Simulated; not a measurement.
## Si (Fd-3m): the host for defect calculations

Aim: the runs on the perfect crystal Si (Fd-3m) that a defect calculation needs first.

Program: an electronic-structure code. Level of theory: plane-wave PAW DFT, PBEsol; relaxation of the host's cell and atoms; PAW set soft_1, in the first sound run; inputs show where later runs differ. Results are calculated unless marked as measured.

**Measured values to reproduce.**

For Si, diamond cubic (unstructured n-type silicon wafer, reference for black silicon, 300 K), “Enhanced near-infrared absorber: two-step fabricated structured black silicon and its device application” (2018, pmc:6179974) gives, by absorptance spectroscopy with Tauc analysis: band gap (indirect optical gap from Tauc plot of Kubelka-Munk function) 1.12 eV [Extrapolated Tauc tangent of Kubelka-Munk function at room temperature; phonon-assisted …].

This is a report of a sequence of runs, with most program output left out.

### 1. Starting point

The structure is cubic, space group Fd-3m (No. 227). The conventional cell has a = 5.444 Å, b = 5.444 Å, c = 5.444 Å, α = 90.00°, β = 90.00°, γ = 90.00°. Nearest to Si lie 4 Si at 2.36 Å.

### 2. Host cell relaxation

Cell and atoms are relaxed together, until forces and stress fall under their thresholds.

Contents of cell/input.yaml:

```yaml
crystal:
  lattice:
    - [0.0, 2.7218512, 2.7218512]
    - [2.7218512, 0.0, 2.7218512]
    - [2.7218512, 2.7218512, 0.0]
  atoms:
    - { symbol: Si, position: [0.75, 0.75, 0.75] }
    - { symbol: Si, position: [0.5, 0.5, 0.5] }
basis:
  ecutwfc: 420
  xc_grid: 2
hamiltonian:
  xc: pbesol
  pseudopotentials: { kind: paw, paw: { folder: soft_1 }, xc_functional: pbe }
kpoints:
  mp_grid: { grid: [9, 9, 9] }
scf:
  occupations: { method: fixed }
  max_iter: 100
relax:
  f_tol: 0.005
  max_steps: 60
  cell: {}
output:
  forces: true
  stress: true
checkpoint:
  write: "../cell.run"
  compress: false
  write_wavefunctions: false
  write_every: 100000
```

Started as:

```console
$ dft run input.yaml --threads 32 --pin off --max-ram 84787MiB --backend cuda --events-out ev --progress --plain --runs-dir out --max-vram 78GiB
```

Run time: 1.2 s. Hardware: 1 × NVIDIA GB200 with 32 threads of Arm Neoverse V2, shared host; peak memory 1 GiB; 3.7 s of CPU time.

The steps of the relaxation:

```csv
step,energy less that of the first step (eV),largest force component (eV/Å),pressure (GPa),volume (Å³)
1,0.0000,0.0000,-0.52,40.33
2,-0.0004,0.0000,-0.12,40.16
3,-0.0004,0.0000,0.00,40.10
4*,-0.0004,0.0000,0.00,40.10
```

Relaxation steps marked * repeat the geometry before them on a plane-wave basis chosen anew for their cell, so energy and pressure can jump there.

The run keeps the 48 symmetry operations that it works with, so distortions that break them were not tested.

```csv
"conventional cell, symmetrised",before,after,change
a (Å),5.444,5.433,-0.2 %
b (Å),5.444,5.433,-0.2 %
c (Å),5.444,5.433,-0.2 %
volume (Å³/atom),20.16,20.05,-0.6 %
```

Final coordinates:

```cif
data_structure
_symmetry_space_group_name_H-M 'P 1'
_symmetry_Int_Tables_number 1
_cell_length_a 3.8420
_cell_length_b 3.8420
_cell_length_c 3.8420
_cell_angle_alpha 60.000
_cell_angle_beta 60.000
_cell_angle_gamma 60.000
_cell_volume 40.10
loop_
_atom_site_label
_atom_site_type_symbol
_atom_site_fract_x
_atom_site_fract_y
_atom_site_fract_z
_atom_site_occupancy
Si1 Si 0.75000 0.75000 0.75000 1
Si2 Si 0.50000 0.50000 0.50000 1
```

Numbers from this step:

```
pressure : 0.001204 GPa
```

The cell shrank by 0.6 % in volume.

### 3. Dielectric tensors of the host

The response to a uniform electric field gives the electronic dielectric tensor.

This step: plane-wave PAW DFPT, PBEsol; dielectric tensors, Born charges and zone-centre modes of the host; PAW set soft_1.

Contents of eps/input.yaml:

```yaml
crystal:
  lattice:
    - [0.0, 2.7167381041, 2.7167381041]
    - [2.7167381041, 0.0, 2.7167381041]
    - [2.7167381041, 2.7167381041, 0.0]
  atoms:
    - { symbol: Si, position: [0.75, 0.75, 0.75] }
    - { symbol: Si, position: [0.5, 0.5, 0.5] }
basis:
  ecutwfc: 420
hamiltonian:
  xc: pbesol
  pseudopotentials: { kind: paw, paw: { folder: soft_1 }, xc_functional: pbe }
kpoints:
  mp_grid: { grid: [8, 8, 8] }
scf:
  occupations: { method: fixed }
  max_iter: 100
phonons:
  method: dfpt
  dielectric: true
  rigid_motions: translations
```

It took 5.2 s on 1 × NVIDIA GB200 with 32 threads; peak memory 1.5 GiB; 34 s of CPU time.

Electronic dielectric tensor:

```
13.28  0.00  0.00
 0.00 13.28  0.00
 0.00  0.00 13.28
```

Static dielectric tensor:

```
13.28  0.00  0.00
 0.00 13.28  0.00
 0.00  0.00 13.28
```

The electronic dielectric tensor is isotropic, 13.28. The static dielectric tensor is isotropic, 13.28.

### 4. Host on a dense mesh

This step: plane-wave PAW DFT, PBEsol; single point of the defect-free host, a test of the k-point sampling; PAW set soft_1.

Contents of dense/input.yaml:

```yaml
crystal:
  lattice:
    - [0.0, 2.7167381041, 2.7167381041]
    - [2.7167381041, 0.0, 2.7167381041]
    - [2.7167381041, 2.7167381041, 0.0]
  atoms:
    - { symbol: Si, position: [0.75, 0.75, 0.75] }
    - { symbol: Si, position: [0.5, 0.5, 0.5] }
basis:
  ecutwfc: 420
  xc_grid: 2
hamiltonian:
  xc: pbesol
  pseudopotentials: { kind: paw, paw: { folder: soft_1 }, xc_functional: pbe }
kpoints:
  mp_grid: { grid: [9, 9, 9] }
scf:
  occupations: { method: fermi_dirac, width: 0.01 }
  max_iter: 100
  lower_state_search: "off"
checkpoint:
  write: "../dense.run"
  compress: false
  write_wavefunctions: false
  write_every: 100000
```

The job ended after 1.5 s (1 × NVIDIA GB200 with 32 threads; peak memory 0.83 GiB).

### 5. Defect free supercell at the zone centre

The supercell is run at the zone centre, to see how far that sampling misses the dense mesh.

System of this step: Si (Fd-3m). The cell holds 128 atoms: 128 Si. Cell: a = 15.368 Å, b = 15.368 Å, c = 15.368 Å, α = 60.0°, β = 60.0°, γ = 60.0°.

Contents of pristine.sampling_gamma/input.yaml:

```yaml
crystal:
  lattice:
    - [0.0, 10.8669524162, 10.8669524162]
    - [10.8669524162, 0.0, 10.8669524162]
    - [10.8669524162, 10.8669524162, 0.0]
  atoms:
    - { symbol: Si, position: [0.1875, 0.1875, 0.1875] }
    - { symbol: Si, position: [0.125, 0.125, 0.125] }
    - { symbol: Si, position: [0.1875, 0.1875, 0.4375] }
    - { symbol: Si, position: [0.125, 0.125, 0.375] }
    - { symbol: Si, position: [0.1875, 0.1875, 0.6875] }
    - { symbol: Si, position: [0.125, 0.125, 0.625] }
    - { symbol: Si, position: [0.1875, 0.1875, 0.9375] }
    - { symbol: Si, position: [0.125, 0.125, 0.875] }
    - { symbol: Si, position: [0.1875, 0.4375, 0.1875] }
    - { symbol: Si, position: [0.125, 0.375, 0.125] }
    - { symbol: Si, position: [0.1875, 0.4375, 0.4375] }
    - { symbol: Si, position: [0.125, 0.375, 0.375] }
    - { symbol: Si, position: [0.1875, 0.4375, 0.6875] }
    - { symbol: Si, position: [0.125, 0.375, 0.625] }
    - { symbol: Si, position: [0.1875, 0.4375, 0.9375] }
    - { symbol: Si, position: [0.125, 0.375, 0.875] }
    - { symbol: Si, position: [0.1875, 0.6875, 0.1875] }
    - { symbol: Si, position: [0.125, 0.625, 0.125] }
    - { symbol: Si, position: [0.1875, 0.6875, 0.4375] }
    - { symbol: Si, position: [0.125, 0.625, 0.375] }
    - { symbol: Si, position: [0.1875, 0.6875, 0.6875] }
    - { symbol: Si, position: [0.125, 0.625, 0.625] }
    - { symbol: Si, position: [0.1875, 0.6875, 0.9375] }
    - { symbol: Si, position: [0.125, 0.625, 0.875] }
    - { symbol: Si, position: [0.1875, 0.9375, 0.1875] }
    - { symbol: Si, position: [0.125, 0.875, 0.125] }
    - { symbol: Si, position: [0.1875, 0.9375, 0.4375] }
    - { symbol: Si, position: [0.125, 0.875, 0.375] }
    - { symbol: Si, position: [0.1875, 0.9375, 0.6875] }
    - { symbol: Si, position: [0.125, 0.875, 0.625] }
[... 92 atom lines left out ...]
    - { symbol: Si, position: [0.9375, 0.9375, 0.4375] }
    - { symbol: Si, position: [0.875, 0.875, 0.375] }
    - { symbol: Si, position: [0.9375, 0.9375, 0.6875] }
    - { symbol: Si, position: [0.875, 0.875, 0.625] }
    - { symbol: Si, position: [0.9375, 0.9375, 0.9375] }
    - { symbol: Si, position: [0.875, 0.875, 0.875] }
basis:
  ecutwfc: 420
  xc_grid: 2
hamiltonian:
  xc: pbesol
  pseudopotentials: { kind: paw, paw: { folder: soft_1 }, xc_functional: pbe }
kpoints:
  mp_grid: { grid: [1, 1, 1] }
scf:
  occupations: { method: fermi_dirac, width: 0.01 }
  max_iter: 100
  lower_state_search: "off"
checkpoint:
  write: "../pristine.sampling_gamma.run"
  compress: false
  write_wavefunctions: false
  write_every: 100000
```

Elapsed: 1.4 s, on 1 × NVIDIA GB200 with 32 threads; peak memory 1.2 GiB; 3.5 s of CPU time.

### 6. Defect free supercell at the quarter point

The supercell is run at one point off the zone centre, to see how far that sampling misses the dense mesh.

pristine.sampling_quarter/input.yaml, as its differences from pristine.sampling_gamma/input.yaml of step 5:

```diff
@@ -50,3 +50,3 @@
 kpoints:
-  mp_grid: { grid: [1, 1, 1] }
+  mp_grid: { grid: [1, 1, 1], shift: [0.25, 0.25, 0.25] }
 scf:
@@ -56,3 +56,3 @@
 checkpoint:
-  write: "../pristine.sampling_gamma.run"
+  write: "../pristine.sampling_quarter.run"
   compress: false
```

The job ended after 1.6 s (1 × NVIDIA GB200 with 32 threads; peak memory 1.4 GiB).

### 7. Results

```
primitive cell vectors, lengths                                      : 3.842, 3.842, 3.842 Å
electronic dielectric constant                                       : 13.28
static dielectric constant                                           : 13.28
gap on the k-mesh of the response run (PBEsol)                       : 0.51 eV
energy an atom at the zone centre alone less that on the dense mesh  : 0.098 eV
energy an atom at one point at (¼, ¼, ¼) less that on the dense mesh : 0.046 eV
```

What this shows: The k-mesh can miss the band edges, so this gap is an upper bound at this level. All at zero temperature.

Computed beside measured:

| quantity | measured | PBEsol |
| --- | --- | --- |
| band gap (gap on the k-mesh) (eV) | 1.12 | 0.47 (-0.65 eV) |

Measured values from pmc:6179974 (2018).

Verdict: The band gap is off by -0.65 eV. Local and semilocal functionals usually give gaps below the measured ones. The computed gap is read on a k-mesh, which can miss the band edges. An optical gap can lie under the band gap by the exciton's binding. Zero-point and thermal motion shift the measured gap.

[Logs are printed without paths, hosts, clocks, repeated set-up lines and the standing remarks that a program may print on its own settings, such as how far it seeks lower states.]

[Hosts, paths, dates, database ids (printed as entryN), source tags and the programs' standing remarks are cut or masked in the printed files.]

[Runs of the host that timed out are not shown.]

[For some hosts the program warned that the k-mesh of the response run may be too coarse for force constants and the static dielectric constant; such warnings are not always shown.]

[The program warned that the k-mesh of a response run behind this text may be too coarse: force constants, and the static dielectric constant and all else formed from them, are not shown converged.]
